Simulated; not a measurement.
# Fe_Al (−1) in a 54-atom cell of AlN (F-43m)

How does the lattice of AlN (F-43m) respond to Fe_Al at charge −1, and which states lie at the filling edge? The model is a cell of 54 host atoms with 1 Al taken out and 1 Fe put in.

Program: an electronic-structure code. Level of theory: plane-wave PAW DFT, r2SCAN; relaxation and single points of a defect supercell at fixed charge in a uniform background. Results are calculated unless marked as measured.

### Step 1. The starting structure

The cell holds 54 atoms: 26 Al, 27 N and 1 Fe. Cell: a = 9.269 Å, b = 9.269 Å, c = 9.269 Å, α = 60.0°, β = 60.0°, γ = 60.0°. It derives from AlN (space group F-43m). Nearest the centre at fractional (0.333, 0.667, 0.667): Fe35 at 0.00 Å, N34 at 1.89 Å, N30 at 1.89 Å, N18 at 1.89 Å, N36 at 1.89 Å, Al23 at 3.09 Å, Al31 at 3.09 Å, Al5 at 3.09 Å. The cell carries charge −1.

Structure file:

```xyz
54
Lattice="0.0000 6.5542 6.5542 6.5542 0.0000 6.5542 6.5542 6.5542 0.0000" Properties=species:S:1:pos:R:3 pbc="T T T"
Al    0.0000    0.0000    0.0000
N     1.0924    1.0924    1.0924
Al    2.1847    2.1847    0.0000
N     3.2771    3.2771    1.0924
Al    4.3695    4.3695    0.0000
N     5.4618    5.4618    1.0924
Al    2.1847    0.0000    2.1847
N     3.2771    1.0924    3.2771
Al    4.3695    2.1847    2.1847
N     5.4618    3.2771    3.2771
Al    6.5542    4.3695    2.1847
N     7.6466    5.4618    3.2771
Al    4.3695    0.0000    4.3695
N     5.4618    1.0924    5.4618
Al    6.5542    2.1847    4.3695
N     7.6466    3.2771    5.4618
Al    8.7389    4.3695    4.3695
N     9.8313    5.4618    5.4618
Al    0.0000    2.1847    2.1847
N     1.0924    3.2771    3.2771
Al    2.1847    4.3695    2.1847
N     3.2771    5.4618    3.2771
Al    4.3695    6.5542    2.1847
N     5.4618    7.6466    3.2771
Al    2.1847    2.1847    4.3695
N     3.2771    3.2771    5.4618
Al    4.3695    4.3695    4.3695
N     5.4618    5.4618    5.4618
Al    6.5542    6.5542    4.3695
N     7.6466    7.6466    5.4618
Al    4.3695    2.1847    6.5542
N     5.4618    3.2771    7.6466
Al    6.5542    4.3695    6.5542
N     7.6466    5.4618    7.6466
Fe    8.7389    6.5542    6.5542
N     9.8313    7.6466    7.6466
Al    0.0000    4.3695    4.3695
N     1.0924    5.4618    5.4618
Al    2.1847    6.5542    4.3695
N     3.2771    7.6466    5.4618
Al    4.3695    8.7389    4.3695
N     5.4618    9.8313    5.4618
Al    2.1847    4.3695    6.5542
N     3.2771    5.4618    7.6466
Al    4.3695    6.5542    6.5542
N     5.4618    7.6466    7.6466
Al    6.5542    8.7389    6.5542
N     7.6466    9.8313    7.6466
Al    4.3695    4.3695    8.7389
N     5.4618    5.4618    9.8313
Al    6.5542    6.5542    8.7389
N     7.6466    7.6466    9.8313
Al    8.7389    8.7389    8.7389
N     9.8313    9.8313    9.8313
```

Screening for the image-charge correction: ε∞ = 4.64, ε0 = 8.51, computed on the host (DFPT, PBEsol, on the r2SCAN cell), and a cell off the functional's own equilibrium shifts the ionic part.

The cell's shortest repeat is 9.3 Å.

The run is spin-polarised, with the moment locked to 4 μB.

### Step 2. Relaxation, r2SCAN

Each atom starts 0.05 Å or so off its site in a random direction: a symmetric start keeps its symmetry, and would miss off-centre moves and Jahn–Teller distortions. Forces are taken at one point at (¼, ¼, ¼). The cell holds 1 electron more than the neutral one, with a uniform background that keeps it neutral on the whole. The moment is locked at 4 μB to get this spin state; other moments, where tried, are runs of their own.

qm1_M4.relax/input.yaml

```yaml
crystal:
  lattice:
    - [0.0, 6.55418986, 6.55418986]
    - [6.55418986, 0.0, 6.55418986]
    - [6.55418986, 6.55418986, 0.0]
  atoms:
    - { symbol: Al, position: [0.0, 0.0, 0.0] }
    - { symbol: "N", position: [0.08333333, 0.08333333, 0.08333333] }
    - { symbol: Al, position: [0.0, 0.0, 0.33333333] }
    - { symbol: "N", position: [0.08333333, 0.08333333, 0.41666667] }
    - { symbol: Al, position: [0.0, 0.0, 0.66666667] }
    - { symbol: "N", position: [0.08333333, 0.08333333, 0.75] }
    - { symbol: Al, position: [0.0, 0.33333333, 0.0] }
    - { symbol: "N", position: [0.08333333, 0.41666667, 0.08333333] }
    - { symbol: Al, position: [0.0, 0.33333333, 0.33333333] }
    - { symbol: "N", position: [0.08333333, 0.41666667, 0.41666667] }
    - { symbol: Al, position: [0.0, 0.33333333, 0.66666667] }
    - { symbol: "N", position: [0.08333333, 0.41666667, 0.75] }
    - { symbol: Al, position: [0.0, 0.66666667, 0.0] }
    - { symbol: "N", position: [0.08333333, 0.75, 0.08333333] }
    - { symbol: Al, position: [0.0, 0.66666667, 0.33333333] }
    - { symbol: "N", position: [0.08333333, 0.75, 0.41666667] }
    - { symbol: Al, position: [0.0, 0.66666667, 0.66666667] }
    - { symbol: "N", position: [0.08333333, 0.75, 0.75] }
    - { symbol: Al, position: [0.33333333, 0.0, 0.0] }
    - { symbol: "N", position: [0.41666667, 0.08333333, 0.08333333] }
    - { symbol: Al, position: [0.33333333, 0.0, 0.33333333] }
    - { symbol: "N", position: [0.41666667, 0.08333333, 0.41666667] }
    - { symbol: Al, position: [0.33333333, 0.0, 0.66666667] }
    - { symbol: "N", position: [0.41666667, 0.08333333, 0.75] }
    - { symbol: Al, position: [0.33333333, 0.33333333, 0.0] }
    - { symbol: "N", position: [0.41666667, 0.41666667, 0.08333333] }
    - { symbol: Al, position: [0.33333333, 0.33333333, 0.33333333] }
    - { symbol: "N", position: [0.41666667, 0.41666667, 0.41666667] }
    - { symbol: Al, position: [0.33333333, 0.33333333, 0.66666667] }
    - { symbol: "N", position: [0.41666667, 0.41666667, 0.75] }
    - { symbol: Al, position: [0.33333333, 0.66666667, 0.0] }
    - { symbol: "N", position: [0.41666667, 0.75, 0.08333333] }
    - { symbol: Al, position: [0.33333333, 0.66666667, 0.33333333] }
    - { symbol: "N", position: [0.41666667, 0.75, 0.41666667] }
    - { symbol: Fe, position: [0.33333333, 0.66666667, 0.66666667], spin: 4.0 }
    - { symbol: "N", position: [0.41666667, 0.75, 0.75] }
    - { symbol: Al, position: [0.66666667, 0.0, 0.0] }
    - { symbol: "N", position: [0.75, 0.08333333, 0.08333333] }
    - { symbol: Al, position: [0.66666667, 0.0, 0.33333333] }
    - { symbol: "N", position: [0.75, 0.08333333, 0.41666667] }
    - { symbol: Al, position: [0.66666667, 0.0, 0.66666667] }
    - { symbol: "N", position: [0.75, 0.08333333, 0.75] }
    - { symbol: Al, position: [0.66666667, 0.33333333, 0.0] }
    - { symbol: "N", position: [0.75, 0.41666667, 0.08333333] }
    - { symbol: Al, position: [0.66666667, 0.33333333, 0.33333333] }
    - { symbol: "N", position: [0.75, 0.41666667, 0.41666667] }
    - { symbol: Al, position: [0.66666667, 0.33333333, 0.66666667] }
    - { symbol: "N", position: [0.75, 0.41666667, 0.75] }
    - { symbol: Al, position: [0.66666667, 0.66666667, 0.0] }
    - { symbol: "N", position: [0.75, 0.75, 0.08333333] }
    - { symbol: Al, position: [0.66666667, 0.66666667, 0.33333333] }
    - { symbol: "N", position: [0.75, 0.75, 0.41666667] }
    - { symbol: Al, position: [0.66666667, 0.66666667, 0.66666667] }
    - { symbol: "N", position: [0.75, 0.75, 0.75] }
  host:
    repeats: [3, 3, 3]
    atoms:
      - { symbol: Al, position: [0.0, 0.0, 0.0] }
      - { symbol: "N", position: [0.25, 0.25, 0.25] }
total_charge: -1
basis:
  ecutwfc: 500
  xc_grid: 2
hamiltonian:
  xc: r2scan
  pseudopotentials: { kind: paw, paw: { folder: soft_1 } }
kpoints:
  mp_grid: { grid: [1, 1, 1], shift: [0.25, 0.25, 0.25] }
magnetization:
  spin_polarized: true
  initial_magnetization: 4
  spin_locking: { lock_magnetization: hard }
scf:
  occupations: { method: fixed }
  max_iter: 100
output:
  forces: true
  charged_corrections:
    epsilon: 4.64
    static_epsilon: 8.51
    defect_position: [0.333333, 0.666667, 0.666667]
relax:
  f_tol: 0.02
  max_steps: 80
  random_displacement: { amplitude: 0.05, seed: 7956 }
checkpoint:
  write: "../qm1_M4.relax.run"
  compress: false
  write_wavefunctions: true
  write_every: 100000
```

Command:

```
> dft run input.yaml --threads 4 --pin off --max-ram 7536MiB --backend cpu --events-out ev --progress --plain --runs-dir out
```

Numbers of over 12 decimals in the logs are rounded to 6 here.

Output:

```text
[... repeated set-up lines and file paths are left out, and long positions are rounded to six places ...]
Warning: This run holds its total moment fixed (magnetization.spin_locking.lock_magnetization: hard) and mixes its density by anderson or broyden (scf.mixing.algorithm, typed or taken by auto). [...]
Engine: dft, aarch64-unknown-linux-gnu
Pseudopotentials: kind: paw
Pseudopotential: Al, paw, valence charge 3, recommended cutoff 500 eV (meta_gga), soft_1/Al.paw
Pseudopotential: N, paw, valence charge 5, recommended cutoff 500 eV (meta_gga), soft_1/N.paw
Pseudopotential: Fe, paw, valence charge 16, recommended cutoff 500 eV (meta_gga), soft_1/Fe.paw
Functional definition: r2SCAN
  parameter k0 = 0.174
  parameter k1 = 0.065
  parameter a1 = 4.9479
  exchange = r2scan_x(k0 = k0, k1 = k1, a1 = a1)
  correlation = r2scan_c
Crystal: 54 atoms, lattice volume = 563.102 Å³
Basis set: ecut = 500 eV, 14331 PW (Γ), exchange–correlation on 144×144×144 points (8 copies of the dense FFT grid, shifted against one another)
Bands: 171, of which v1, the nominal top of the filled ones, is band 115 counted from 1 (114 counted from 0)
Symmetry: 1 space group operations
k-points: 1
Non-local potential: Al, projectors of the file, l = 0: 2, l = 1: 2, l = 2: 1
Non-local potential: N, projectors of the file, l = 0: 2, l = 1: 2, l = 2: 1
Non-local potential: Fe, projectors of the file, l = 0: 3, l = 1: 2, l = 2: 3, l = 3: 1
PAW form: soft (Blöchl's): semilocal exchange-correlation on the pseudo side does not see the compensation charge
PAW frozen core: Al, regenerated for the run's functional (the file was generated under x = pbe(κ = 0.804, μ = 0.219515), c = pbe(β = 0.066725))
PAW frozen core: N, regenerated for the run's functional (the file was generated under x = pbe(κ = 0.804, μ = 0.219515), c = pbe(β = 0.066725))
PAW frozen core: Fe, regenerated for the run's functional (the file was generated under x = pbe(κ = 0.804, μ = 0.219515), c = pbe(β = 0.066725))
PAW one-centre angular grid: Al, 302 points (default); XC on 160 Gauss nodes
PAW one-centre angular grid: N, 302 points (default); XC on 160 Gauss nodes
PAW one-centre angular grid: Fe, 590 points (default); XC on 160 Gauss nodes
Initial density: superposition of atomic densities (chi_scale 0.1, normalization cell, long waves kept (reshape's long-wave potential 0.24 eV rms))
Starting moments: Σ|m| = 4 μB on 1 of 54 sites
Initial wavefunctions: pseudopotential atomic-orbital guess
Functional: x = r2scan, c = r2scan; τ floored in thin density (d = 2e-4 eV/Å³)
SCF iter   1: F=—  HF=-29023.222719 eV  |F-HF|=—  |Δ(HF+E_count)|=         —  Δρ=7.60e-2 (↑6.66e-2 ↓7.60e-2)  dr2=1.38e2  dr2_τ=3.53e0  dr2_m=1.42e0  M=4.000 μB ∫|m|=4.005 μB  β_m=1.20  ethr=3.10e-3  ⟨swp⟩=5.0  Hψ=1097  notcnv=0  defer=100
preconditioner: auto → Resta (q_TF=auto, 2.350 Å⁻¹)  ε∞=3.5  [insulator: Δε(μ)=0.034 eV  Ē_g=14.754 eV  n_scr=136 (ndim 8)  ℏωp=23.3 eV  f_vac=0.000  ε∞_Penn≈3.5]
spin=Collinear: Resta preconditioning applied to the charge; magnetization (m = ρ↑ − ρ↓) channel mixes plain (no charge-response kernel on spin).
SCF iter   2: F=—  HF=-28998.565755 eV  |F-HF|=—  |Δ(HF+E_count)|=    2.47e1  Δρ=3.80e-2 (↑3.54e-2 ↓3.80e-2)  dr2=3.59e1  dr2_τ=2.51e-1  dr2_m=3.89e-1  M=4.000 μB ∫|m|=4.087 μB  β_m=1.20  ethr=3.10e-3  ⟨swp⟩=3.5  Hψ=615  notcnv=0  defer=104  κ⁻¹=1.0e0(r=1)
SCF iter   3: F=—  HF=-28994.250520 eV  |F-HF|=—  |Δ(HF+E_count)|=    4.32e0  Δρ=2.03e-2 (↑2.03e-2 ↓2.02e-2)  dr2=6.82e0  dr2_τ=6.75e-2  dr2_m=2.25e-1  M=4.000 μB ∫|m|=4.084 μB  β_m=1.20  ethr=3.10e-3  ⟨swp⟩=2.5  Hψ=601  notcnv=0  defer=103  κ⁻¹=1.7e-1(r=2)
SCF iter   4: F=—  HF=-28995.128479 eV  |F-HF|=—  |Δ(HF+E_count)|=   8.78e-1  Δρ=1.32e-2 (↑1.32e-2 ↓1.32e-2)  dr2=2.04e0  dr2_τ=2.86e-2  dr2_m=5.34e-3  M=4.000 μB ∫|m|=4.090 μB  β_m=1.20  ethr=2.96e-3  ⟨swp⟩=3.0  Hψ=519  notcnv=0  defer=101  κ⁻¹=1.3e-2(r=3)
SCF iter   5: F=—  HF=-28995.329476 eV  |F-HF|=—  |Δ(HF+E_count)|=   2.01e-1  Δρ=6.71e-3 (↑6.71e-3 ↓6.49e-3)  dr2=5.12e-1  dr2_τ=7.77e-3  dr2_m=1.74e-3  M=4.000 μB ∫|m|=4.116 μB  β_m=1.20  ethr=8.89e-4  ⟨swp⟩=2.5  Hψ=255  notcnv=0  defer=107  κ⁻¹=6.6e-3(r=4)
SCF iter   6: F=—  HF=-28995.386455 eV  |F-HF|=—  |Δ(HF+E_count)|=   5.70e-2  Δρ=1.30e-3 (↑1.30e-3 ↓1.24e-3)  dr2=1.88e-2  dr2_τ=5.49e-4  dr2_m=1.36e-3  M=4.000 μB ∫|m|=4.107 μB  β_m=1.20  ethr=2.23e-4  ⟨swp⟩=2.0  Hψ=485  notcnv=0  defer=103  κ⁻¹=8.2e-4(r=5)
SCF iter   7: F=—  HF=-28995.395486 eV  |F-HF|=—  |Δ(HF+E_count)|=   9.03e-3  Δρ=8.59e-4 (↑8.40e-4 ↓8.59e-4)  dr2=8.64e-3  dr2_τ=1.48e-4  dr2_m=2.31e-5  M=4.000 μB ∫|m|=4.101 μB  β_m=1.20  ethr=8.16e-6  ⟨swp⟩=2.5  Hψ=478  notcnv=0  defer=108  κ⁻¹=4.1e-5(r=6)
SCF iter   8: F=—  HF=-28995.395859 eV  |F-HF|=—  |Δ(HF+E_count)|=   3.72e-4  Δρ=3.77e-4 (↑3.64e-4 ↓3.77e-4)  dr2=1.64e-3  dr2_τ=2.56e-5  dr2_m=1.16e-5  M=4.000 μB ∫|m|=4.096 μB  β_m=1.20  ethr=3.76e-6  ⟨swp⟩=2.0  Hψ=525  notcnv=0  defer=108  κ⁻¹=1.0e-5(r=7)
SCF iter   9: F=—  HF=-28995.396635 eV  |F-HF|=—  |Δ(HF+E_count)|=   7.76e-4  Δρ=1.87e-4 (↑1.54e-4 ↓1.87e-4)  dr2=5.76e-4  dr2_τ=3.36e-6  dr2_m=6.39e-6  M=4.000 μB ∫|m|=4.095 μB  β_m=1.20  ethr=7.12e-7  ⟨swp⟩=2.0  Hψ=477  notcnv=0  defer=107  κ⁻¹=2.5e-6(r=8)
[...]
relax step  10: F+E_penalty+E_count = -28997.59030265 eV  Δ(F+E_penalty+E_count) = -2.665e-4 eV  max|allowed force component| = 9.158e-3 eV/Å  Δτ_max = 0.0142 Å  (10 SCF iters, accepted)
[...]
relax step  11: F+E_penalty+E_count = -28997.59033288 eV  Δ(F+E_penalty+E_count) = -3.023e-5 eV  max|allowed force component| = 6.370e-3 eV/Å  Δτ_max = 0.0031 Å  (8 SCF iters, accepted)
NSCF: frozen V_eff on 1 k-points
the band table was solved once a step of the walk had ended and its energy, with any forces and stress, was formed, with the checks that follow a solve (1927 applications of the Hamiltonian). They found nothing against the state; [...]
iter 1 solved again at ethr=3.97e-11 eV; its pass at ethr=3.10e-3 eV (dr2=9.13e-8 eV) is discarded
SCF iter   1: F=—  HF=-28997.590333 eV  |F-HF|=—  |Δ(HF+E_count)|=         —  Δρ=3.32e-6 (↑2.84e-6 ↓3.32e-6)  dr2=9.13e-8  dr2_τ=1.00e-9  dr2_m=1.72e-9  M=4.000 μB ∫|m|=4.057 μB  β_m=1.20  ethr=3.97e-11  ⟨swp⟩=1.0  Hψ=952  notcnv=0
SCF iter   2: F=-28997.590333 eV  HF=-28997.590333 eV  |F-HF|=2.73e-8  |Δ(HF+E_count)|=   2.11e-8  Δρ=2.74e-6 (↑2.21e-6 ↓2.74e-6)  dr2=5.89e-8  dr2_τ=6.38e-10  dr2_m=8.06e-10  M=4.000 μB ∫|m|=4.057 μB  ethr=3.97e-11  ⟨swp⟩=3.0  Hψ=810  notcnv=0
SCF 12 converged in 2 iterations: F = -28997.590333 eV  dr2 = 5.89e-8
NSCF: frozen V_eff on 1 k-points
the band table was solved once a step of the walk had ended and its energy, with any forces and stress, was formed, with the checks that follow a solve (1328 applications of the Hamiltonian). They found nothing against the state; [...]
SCF converged after 2 iterations
Stability not checked: this state was not tested for a lower state beside it, because the mixer in use, unlike msr1, does not test its closes by its own steps (another_mixer; see scf.mixing.algorithm and scf.lower_state_search)
Magnetization: 4.0000 μB (117.0000 up, 113.0000 down)
Absolute magnetization: 4.0582 μB (∫|ρ↑−ρ↓|, with the PAW one-centre terms)
Spin contamination: 0.0246 ħ² per cell (⟨S²⟩ above its minimum at these occupations)
Per-site moments (μB) at R_I (Å): [(4.9360252698015136e-5, 0.778822), (-0.000101219, 0.781025), (7.561558823717102e-5, 0.779277), [... 51 left out ...]
Free energy (F): -28997.590333 eV
Harris-Foulkes:  -28997.590333 eV  (|F-HF|=2.73e-8)
Internal energy: -28997.590333 eV  (E = F + TS)
E sigma→0 (E₀):  -28997.590333 eV
Fermi energy:    10.140778 (↑ 8.638730, ↓ 10.140778) eV
--- Per-component energies (eV) ---
  E_band       = -34.915555
  E_kinetic    = 4583.471321
  E_local      = -9691.150225  (includes V_loc(G=0)·N_el)
  E_nonlocal   = 1469.002327
  E_hartree    = 3877.301318
  E_xc         = -2677.139730
  E_vxc        = -3316.518935  (∫ρ·V_xc dr)
  E_paw        = -17258.918329  (= ΣΔE_a)
  E_vpaw       = -1014.080339  (= ΣTr[D̂ρ^β])
  E_aug_tail   = -0.001325  (compensation charges beyond the density's cutoff)
  E_vtau       = 179.759399  (kinetic-family band-sum trace: ∫τ·v_τ [+ j·A + Jᵃ·Aᵃ] dr)
  E_ewald      = -9297.505156
  E_core_change = -2.650534  (= ΣΔE_core)
  E_smearing   = -0.000000  (= −TS)
  E_closure    = -0.000000  (closes the sum)
  E_deformation_potential = -17.331051  (in the stress; not in F)
  Σ components = -28997.590333   (vs F -28997.590333, Δ=0.00e0)
--- Forces (eV/Å), atoms counted from 1 ---
  atom   1  Al     0.00228876    -0.00020878    -0.00371432
  atom   2  N      0.00167659     0.00087448    -0.00144980
  [... 2 atoms left out ...]
  atom   5  Al     0.00135306    -0.00259939    -0.00305153
  [... 7 atoms left out ...]
  atom  13  Al     0.00487482    -0.00199738    -0.00413741
  [... 4 atoms left out ...]
  atom  18  N     -0.00079532    -0.00376701     0.00007957
  [... 4 atoms left out ...]
  atom  23  Al    -0.00042592     0.00179947     0.00025075
  [... 6 atoms left out ...]
  atom  30  N     -0.00162329    -0.00004251    -0.00118624
  atom  31  Al     0.00187867     0.00110825    -0.00031726
  [... 2 atoms left out ...]
  atom  34  N      0.00252944    -0.00168139     0.00246429
  atom  35  Fe    -0.00068707     0.00196266    -0.00144162
  atom  36  N      0.00127577     0.00091387     0.00661394
  [... 16 atoms left out ...]
  atom  53  Al    -0.00036209     0.00048000     0.00220354
  [... 1 atom left out ...]
  max |Σ_I F_I| component: 1.91e-2 eV/Å
--- Charged-cell corrections in eV (Makov–Payne, q = -1.000 e, ε = 8.510) ---
  F (periodic)     = -28997.590333  (uncorrected; the corrections below are reported, never added to it)
  E_corr1          = +0.295917  (monopole, q²α_M/2εL)
  F Makov-Payne    = -28997.294416  (F + E_corr1; no measured alignment; for a localised charge, not one spread in a band: unchecked)
  no potential alignment in this run, which stands beside a crystal: run the host's input off dft write-host-input, and read the two finished runs by dft place-levels (neither reads a slab, a wire or a sheet, whose cell leaves a vacuum)
--- Band table (eV) ---
  k-point 0 ↑: bands = ["-82.9974", "-48.7300", "-47.2049", "-47.1801", [... 163 left out ...] "18.1026", "18.4676", "18.9013", "18.9946"]
  k-point 0 ↓: bands = ["-77.9891", "-43.0254", "-42.6880", "-42.6837", [... 163 left out ...] "18.1784", "18.6182", "18.9858", "19.0226"]
--- Relaxed structure (11 steps of the walk, 9 accepted, 0 SCFs on fresh bases) ---
  F+E_penalty+E_count = -28997.59033288 eV   max|allowed force component| = 6.370e-3 eV/Å
  atoms:
    - { symbol: Al, position: [-0.000247, 0.000467, -0.001297] }
    - { symbol: N, position: [0.082756, 0.084561, 0.082731] }
    [... 2 atoms left out ...]
    - { symbol: Al, position: [-0.000957, 0.000178, 0.666406] }
    [... 7 atoms left out ...]
    - { symbol: Al, position: [-0.000763, 0.668671, -0.003085] }
    [... 4 atoms left out ...]
    - { symbol: N, position: [0.066931, 0.756823, 0.753203] }
    [... 4 atoms left out ...]
    - { symbol: Al, position: [0.333793, -0.001047, 0.667024] }
    [... 6 atoms left out ...]
    - { symbol: N, position: [0.421920, 0.402519, 0.755167] }
    - { symbol: Al, position: [0.333160, 0.668082, -0.001372] }
    [... 2 atoms left out ...]
    - { symbol: N, position: [0.420046, 0.756893, 0.399879] }
    - { symbol: Fe, position: [0.332953, 0.669771, 0.665105] }
    - { symbol: N, position: [0.422363, 0.755119, 0.755649] }
    [... 16 atoms left out ...]
    - { symbol: Al, position: [0.665414, 0.668096, 0.666394] }
    [... 1 atom left out ...]
```

It took 3.4 min on 4 threads of Arm Neoverse V2, shared host; peak memory 1.9 GiB; 13 min of CPU time.

The steps of the relaxation:

```csv
step,energy less that of the first step (eV),largest force component (eV/Å)
1,0.0000,2.8288
2,-1.5339,1.4568
3,-2.1708,0.5509
4,-2.1878,0.2188
5,-2.1867,0.1374
6,-2.1919,0.0822
7,-2.1928,0.0353
8,-2.1920,0.0590
9,-2.1931,0.0248
10,-2.1934,0.0092
11,-2.1934,0.0064
```

Relaxation steps 5, 8 were tried and not accepted.

The atoms that moved most (Å, from the sites as typed, ahead of the random displacement, the mean shift of all atoms taken out):

```csv
atom,dx,dy,dz,length
N36,0.068,0.083,0.067,0.127
N34,-0.067,-0.079,0.064,0.122
N18,0.063,-0.078,-0.066,0.120
N30,-0.061,0.077,-0.062,0.116
Al13,-0.010,-0.016,0.005,0.020
Al51,0.004,-0.016,-0.009,0.019
Al29,0.007,0.016,0.006,0.018
Al23,-0.007,0.014,-0.007,0.017
```

The largest force component ends at 0.0064 eV/Å, within the tolerance of 0.02 eV/Å. The energy fell by 2.19 eV, counted from the randomly displaced start.

Neighbours of Fe35 at the end:

```csv
atom,distance (Å)
N34,2.007
N36,2.008
N18,2.013
N30,2.023
Al23,3.064
Al21,3.075
Al51,3.076
Al5,3.079
Al53,3.080
Al13,3.084
Al31,3.085
Al47,3.093
Al33,3.095
Al29,3.096
Al25,3.098
Al17,3.098
```

(Continued in part 2 of 2.)

[Logs are printed without paths, hosts, clocks, repeated set-up lines and the standing remarks that a program may print on its own settings, such as how far it seeks lower states.]

[Hosts, paths, dates, database ids (printed as entryN), source tags and the programs' standing remarks are cut or masked in the printed files.]

[A defect's name tells the site on which it was built; relaxed atoms can leave that site.]

[For some hosts the program warned that the k-mesh of the response run may be too coarse for force constants and the static dielectric constant; such warnings are not shown here.]
